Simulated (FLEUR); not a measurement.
## Magnetic state of DyAs from several starts

Aim: find out whether DyAs carries moments, and which collinear order costs least.

Calculated with FLEUR MaX-R8.1; PBE with U = 6.7 eV, J = 0.7 eV on Dy f; all-electron FLAPW, Dirac cores, scalar-relativistic bands.

This is a report of a sequence of runs, with most program output left out.

**1. Starting point**

The structure is cubic, space group Fm-3m (No. 225). The conventional cell has a = 5.780 Å, b = 5.780 Å, c = 5.780 Å, α = 90.00°, β = 90.00°, γ = 90.00°. Nearest to Dy lie 6 As at 2.89 Å. Nearest to As lie 6 Dy at 2.89 Å. Farther neighbours are not listed.

**2. Start 1: ferro +**

The parallel start comes first: it shows whether parallel moments hold. The U counters the self-interaction that shrinks the moments of a localised shell.

The file n_mmp_mat seeds the f occupations with whole cubic orbitals by Hund's first rule, so that the U acts from the first pass. inpgen writes inp.xml from crystal.txt; cutoffs, mixing, functional, smearing and local orbitals are then set in the file. The k list default-1 (kpts.xml, not shown) is a Γ-centred 8×8×8 mesh; where the ranks do not divide the number of points, some are split in two of half the weight.

Contents of inp.xml:

```
<?xml version="1.0" encoding="UTF-8" standalone="no"?>
<fleurInput fleurInputVersion="0.39">
   <comment>
      DyAs
   </comment>
   <calculationSetup>
      <cutoffs Kmax="3.6" Gmax="10.8" GmaxXC="10.8" numbands="0"/>
      <scfLoop itmax="130" minDistance="0.0001" maxIterBroyd="15" imix="Anderson" alpha="0.05" precondParam="0.0" spinf="2.0" sdNocoIR="T"/>
      <coreElectrons ctail="T" frcor="F" kcrel="0" coretail_lmax="0"/>
      <xcFunctional name="pbe" relativisticCorrections="F"/>
      <magnetism jspins="2"/>
      <soc l_soc="F" theta="0.0" phi="0.0" spav="F"/>
      <expertModes spex="0" secvar="F"/>
      <geometryOptimization l_f="F" forcealpha="1.0" forcemix="BFGS" epsdisp="0.00001" epsforce="0.00001"/>
      <ldaU l_linMix="F" mixParam="0.05" spinf="1.0"/>
   </calculationSetup>
   <cell>
      <bzIntegration valenceElectrons="35.0" mode="hist" fermiSmearingEnergy="0.00293995">
         <kPointListSelection listName="default-1"/>
         <xi:include xmlns:xi="http://www.w3.org/2001/XInclude" href="kpts.xml"> </xi:include>
      </bzIntegration>
      <xi:include xmlns:xi="http://www.w3.org/2001/XInclude" href="sym.xml"> </xi:include>
      <bulkLattice scale="1.0">
         <bravaisMatrix>
            <row-1>    0.0000000000000000     5.4613085000939998     5.4613085000939998</row-1>
            <row-2>    5.4613085000939998     0.0000000000000000     5.4613085000939998</row-2>
            <row-3>    5.4613085000939998     5.4613085000939998     0.0000000000000000</row-3>
         </bravaisMatrix>
      </bulkLattice>
   </cell>
   <atomSpecies>
      <species name="Dysprosium5.001" element="Dy" atomicNumber="66">
         <mtSphere radius="2.66" gridPoints="879" logIncrement="0.015"/>
         <atomicCutoffs lmax="10" lnonsphr="8"/>
         <electronConfig flipSpins="F">
            <coreConfig>(1s1/2) (2s1/2) (2p1/2) (2p3/2) (3s1/2) (3p1/2) (3p3/2) (4s1/2) (3d3/2) (3d5/2) (4p1/2) (4p3/2) (4d3/2) (4d5/2)</coreConfig>
            <valenceConfig>(5s1/2) (5p1/2) (5p3/2) (6s1/2) (4f5/2) (4f7/2)</valenceConfig>
            <stateOccupation state="(4f5/2)" spinUp="3.0" spinDown="1.2857142857143"/>
            <stateOccupation state="(4f7/2)" spinUp="4.0" spinDown="1.7142857142857"/>
         </electronConfig>
         <energyParameters s="6" p="6" d="5" f="4"/>
         <ldaU l="3" U="6.7" J="0.7" l_amf="F"/>
         <lo type="SCLO" l="0" n="5" eDeriv="0"/>
         <lo type="SCLO" l="1" n="5" eDeriv="0"/>
      </species>
      <species name="Arsenic (As)" element="As" atomicNumber="33">
         <mtSphere radius="2.66" gridPoints="879" logIncrement="0.014"/>
         <atomicCutoffs lmax="10" lnonsphr="8"/>
         <electronConfig flipSpins="F">
            <coreConfig>(1s1/2) (2s1/2) (2p1/2) (2p3/2) (3s1/2) (3p1/2) (3p3/2)</coreConfig>
            <valenceConfig>(4s1/2) (3d3/2) (3d5/2) (4p1/2) (4p3/2)</valenceConfig>
            <stateOccupation state="(4p1/2)" spinUp="0.500000" spinDown="0.500000"/>
            <stateOccupation state="(4p3/2)" spinUp="1.000000" spinDown="1.000000"/>
         </electronConfig>
         <energyParameters s="4" p="4" d="3" f="4"/>
      </species>
   </atomSpecies>
   <atomGroups>
      <atomGroup species="Dysprosium5.001">
         <relPos label="                   1">.0000000000 .0000000000 .0000000000</relPos>
         <force calculate="T" relaxXYZ="TTT"/>
      </atomGroup>
      <atomGroup species="Arsenic (As)">
         <relPos label="                   2">1.000/2.000 1.000/2.000 1.000/2.000</relPos>
         <force calculate="T" relaxXYZ="TTT"/>
      </atomGroup>
   </atomGroups>
   <output dos="F" band="F" slice="F">
      <bandDOS minEnergy="-.5*Htr" maxEnergy="0.5*Htr" sigma="0.015" storeEVData="T"/>
      <plotting iplot="0" polar="F">
         <plot TwoD="T" vec1="  1.0  0.0  0.0" vec2="  0.0  1.0  0.0" vec3="  0.0  0.0  1.0" zero="  0.0  0.0  0.0" file="plot"/>
      </plotting>
      <moessbauerParams electricFieldGradient="F" isomerShift="F" coreHyperfine="F" valenceHyperfine="F"/>
   </output>
</fleurInput>
```

Contents of crystal.txt:

```
DyAs
&input film=F cartesian=F /
0.00000000000  2.89000000000  2.89000000000
2.89000000000  0.00000000000  2.89000000000
2.89000000000  2.89000000000  0.00000000000
1.8897261246
1.0 1.0 1.0

2
66 0.00000000000  0.00000000000  0.00000000000 : 5.001
33 0.50000000000  0.50000000000  0.50000000000

&kpt div1=8 div2=8 div3=8 gamma=T /
```

Launch:

```
$ OMP_NUM_THREADS=1 inpgen -f crystal.txt > inpgen.log  # inp.xml is then edited as shown
$ OMP_NUM_THREADS=1 mpirun -n 4 fleur_MPI > fleur.log
```

Run time: 25 s. Hardware: 4 MPI ranks of Intel Xeon Platinum 8488C (Sapphire Rapids), shared host; peak memory 0.27 GiB.

Read from the output:

```yaml
free_energy: -392646.1990 eV
program_s_band_gap_on_this_mesh_in_a_metal_only_a_level_spacing: 3.45e-4 eV
magnetization: 4.991 μB
final_state: ferromagnetic
largest_moment: 4.985 μB
```

After 32 cycles the largest moment stands at 4.99 μB.

**3. Run 2 (antiferro q=(0,1/2,1/2) +-)**

Another pattern of signs weighs the neighbour shells otherwise.

This order needs a doubled cell of 4 atoms. The mesh is halved along the doubled vector, so that both cells sample the same points. The k list default-1 (kpts.xml, not shown) is a Γ-centred 8×4×8 mesh.

inp.xml, as its differences from that of step 2:

```diff
@@ -17,3 +17,3 @@
    <cell>
-      <bzIntegration valenceElectrons="35.0" mode="hist" fermiSmearingEnergy="0.00293995">
+      <bzIntegration valenceElectrons="70.0" mode="hist" fermiSmearingEnergy="0.00293995">
          <kPointListSelection listName="default-1"/>
@@ -25,4 +25,4 @@
             <row-1>    0.0000000000000000     5.4613085000939998     5.4613085000939998</row-1>
-            <row-2>    5.4613085000939998     0.0000000000000000     5.4613085000939998</row-2>
-            <row-3>    5.4613085000939998     5.4613085000939998     0.0000000000000000</row-3>
+            <row-2>   10.9226170001879996     0.0000000000000000    10.9226170001879996</row-2>
+            <row-3>   10.9226170001879996     5.4613085000939998     5.4613085000939998</row-3>
          </bravaisMatrix>
@@ -39,2 +39,16 @@
             <stateOccupation state="(4f7/2)" spinUp="4.0" spinDown="1.7142857142857"/>
+         </electronConfig>
+         <energyParameters s="6" p="6" d="5" f="4"/>
+         <ldaU l="3" U="6.7" J="0.7" l_amf="F"/>
+         <lo type="SCLO" l="0" n="5" eDeriv="0"/>
+         <lo type="SCLO" l="1" n="5" eDeriv="0"/>
+      </species>
+      <species name="Dysprosium-5.001" element="Dy" atomicNumber="66">
+         <mtSphere radius="2.66" gridPoints="879" logIncrement="0.015"/>
+         <atomicCutoffs lmax="10" lnonsphr="8"/>
+         <electronConfig flipSpins="F">
+            <coreConfig>(1s1/2) (2s1/2) (2p1/2) (2p3/2) (3s1/2) (3p1/2) (3p3/2) (4s1/2) (3d3/2) (3d5/2) (4p1/2) (4p3/2) (4d3/2) (4d5/2)</coreConfig>
+            <valenceConfig>(5s1/2) (5p1/2) (5p3/2) (6s1/2) (4f5/2) (4f7/2)</valenceConfig>
+            <stateOccupation state="(4f5/2)" spinUp="1.2857142857143" spinDown="3.0"/>
+            <stateOccupation state="(4f7/2)" spinUp="1.7142857142857" spinDown="4.0"/>
          </electronConfig>
@@ -62,4 +76,12 @@
       </atomGroup>
+      <atomGroup species="Dysprosium-5.001">
+         <relPos label="                   2">.0000000000 1.000/2.000 .0000000000</relPos>
+         <force calculate="T" relaxXYZ="TTT"/>
+      </atomGroup>
       <atomGroup species="Arsenic (As)">
-         <relPos label="                   2">1.000/2.000 1.000/2.000 1.000/2.000</relPos>
+         <relPos label="                   3">1.000/2.000 .0000000000 1.000/2.000</relPos>
+         <force calculate="T" relaxXYZ="TTT"/>
+      </atomGroup>
+      <atomGroup species="Arsenic (As)">
+         <relPos label="                   4">1.000/2.000 1.000/2.000 1.000/2.000</relPos>
          <force calculate="T" relaxXYZ="TTT"/>
```

Contents of crystal.txt:

```
DyAs
&input film=F cartesian=F /
0.00000000000  2.89000000000  2.89000000000
5.78000000000  0.00000000000  5.78000000000
5.78000000000  2.89000000000  2.89000000000
1.8897261246
1.0 1.0 1.0

4
66 0.00000000000  0.00000000000  0.00000000000 : 5.001
66 0.00000000000  0.50000000000  0.00000000000 : -5.001
33 0.50000000000  0.00000000000  0.50000000000
33 0.50000000000  0.50000000000  0.50000000000

&kpt div1=8 div2=4 div3=8 gamma=T /
```

Wall time 4.7 min (4 MPI ranks); peak memory 0.55 GiB.

Spin moment in the muffin-tin sphere by atom:

```csv
atom,spin moment in the muffin-tin sphere (μB)
Dy1,5.00
Dy2,-5.00
As3,0.01
As4,-0.01
```

This step gave:

- free energy: -785296.0273 eV
- program's band gap on this mesh (in a metal only a level spacing): 0.004080 eV
- magnetization: 0 μB
- final state: antiferromagnetic

It lies 1815 meV a seeded atom under the first start (under a U so large a difference can come mostly from another filling of the orbitals), and its largest moment is 5.00 μB against 4.99 μB.

**4. Start 3: antiferro q=(0,0,1/2) +-**

This order needs a doubled cell of 4 atoms. The mesh is halved along the doubled vector, so that both cells sample the same points. The k list default-1 (kpts.xml, not shown) is a Γ-centred 8×8×4 mesh.

inp.xml, as its differences from that of step 3:

```diff
@@ -25,4 +25,4 @@
             <row-1>    0.0000000000000000     5.4613085000939998     5.4613085000939998</row-1>
-            <row-2>   10.9226170001879996     0.0000000000000000    10.9226170001879996</row-2>
-            <row-3>   10.9226170001879996     5.4613085000939998     5.4613085000939998</row-3>
+            <row-2>    5.4613085000939998     0.0000000000000000     5.4613085000939998</row-2>
+            <row-3>   10.9226170001879996    10.9226170001879996     0.0000000000000000</row-3>
          </bravaisMatrix>
@@ -77,3 +77,3 @@
       <atomGroup species="Dysprosium-5.001">
-         <relPos label="                   2">.0000000000 1.000/2.000 .0000000000</relPos>
+         <relPos label="                   2">.0000000000 .0000000000 1.000/2.000</relPos>
          <force calculate="T" relaxXYZ="TTT"/>
@@ -81,7 +81,4 @@
       <atomGroup species="Arsenic (As)">
-         <relPos label="                   3">1.000/2.000 .0000000000 1.000/2.000</relPos>
-         <force calculate="T" relaxXYZ="TTT"/>
-      </atomGroup>
-      <atomGroup species="Arsenic (As)">
-         <relPos label="                   4">1.000/2.000 1.000/2.000 1.000/2.000</relPos>
+         <relPos label="                   3">1.000/2.000 1.000/2.000 1.000/4.000</relPos>
+         <relPos label="                   4">1.000/2.000 1.000/2.000 -1.000/4.000</relPos>
          <force calculate="T" relaxXYZ="TTT"/>
```

Contents of crystal.txt:

```
DyAs
&input film=F cartesian=F /
0.00000000000  2.89000000000  2.89000000000
2.89000000000  0.00000000000  2.89000000000
5.78000000000  5.78000000000  0.00000000000
1.8897261246
1.0 1.0 1.0

4
66 0.00000000000  0.00000000000  0.00000000000 : 5.001
66 0.00000000000  0.00000000000  0.50000000000 : -5.001
33 0.50000000000  0.50000000000  0.25000000000
33 0.50000000000  0.50000000000  0.75000000000

&kpt div1=8 div2=8 div3=4 gamma=T /
```

Elapsed: 12 min, on 4 MPI ranks; peak memory 0.57 GiB.

The run stopped without converging, so none of its numbers is a property of the system.

After 130 cycles the density distance stands at 2.5e-4 me/bohr³, above the threshold of 0.0001.

**5. Energies of the orders**

Free energies are divided by the number of seeded atoms, so that cells of unlike size compare. Wavevectors q in the names are fractions of the primitive cell's reciprocal vectors.

Orders:

```csv
start,final state,typed order kept,energy over the lowest (meV a seeded atom),largest sphere moment (μB),net moment (μB a primitive cell),mesh matched,CPU time (s)
ferro +,ferromagnetic,yes,1815,4.985,4.991,yes,99.65
"antiferro q=(0,1/2,1/2) +-",antiferromagnetic,yes,0,5.002,0,yes,1123
```

Eigenvalues of the occupation matrices of the first corrected atom:

```csv
start,majority spin,minority spin
ferro +,1.00 1.00 1.00 1.00 1.00 1.00 0.99,0.99 0.34 0.34 0.34 0.02 0.02 0.02
"antiferro q=(0,1/2,1/2) +-",1.00 1.00 1.00 1.00 1.00 0.99 0.99,0.99 0.99 0.03 0.01 0.01 0.00 0.00
```

**6. Summary of results**

- moments, largest by run: 4.99, 5.00 μB
- spread of the energies: 1815 meV a seeded atom

No order can be named lowest. Under a U these runs seem to end in unlike orbital states: the occupations of the corrected shell differ between them, or their energies lie too far apart for exchange. The differences are then no exchange energies. Open f shells have many stationary orbital fillings, so the state need not be the lowest, and spin-only moments miss the orbital part.

[Logs and program files are shortened in this print: banners, set-up blocks, solver, clock and traceback lines can be left out without a mark of their own.]

[Logs are printed without paths, hosts, clocks, repeated set-up lines and the standing remarks that a program may print on its own settings, such as how far it seeks lower states.]

[Hosts, paths, dates, database ids (printed as entryN), source tags and the programs' standing remarks are cut or masked in the printed files.]

[Where a cell is said to come from a database of computed structures, the database is the Materials Project.]
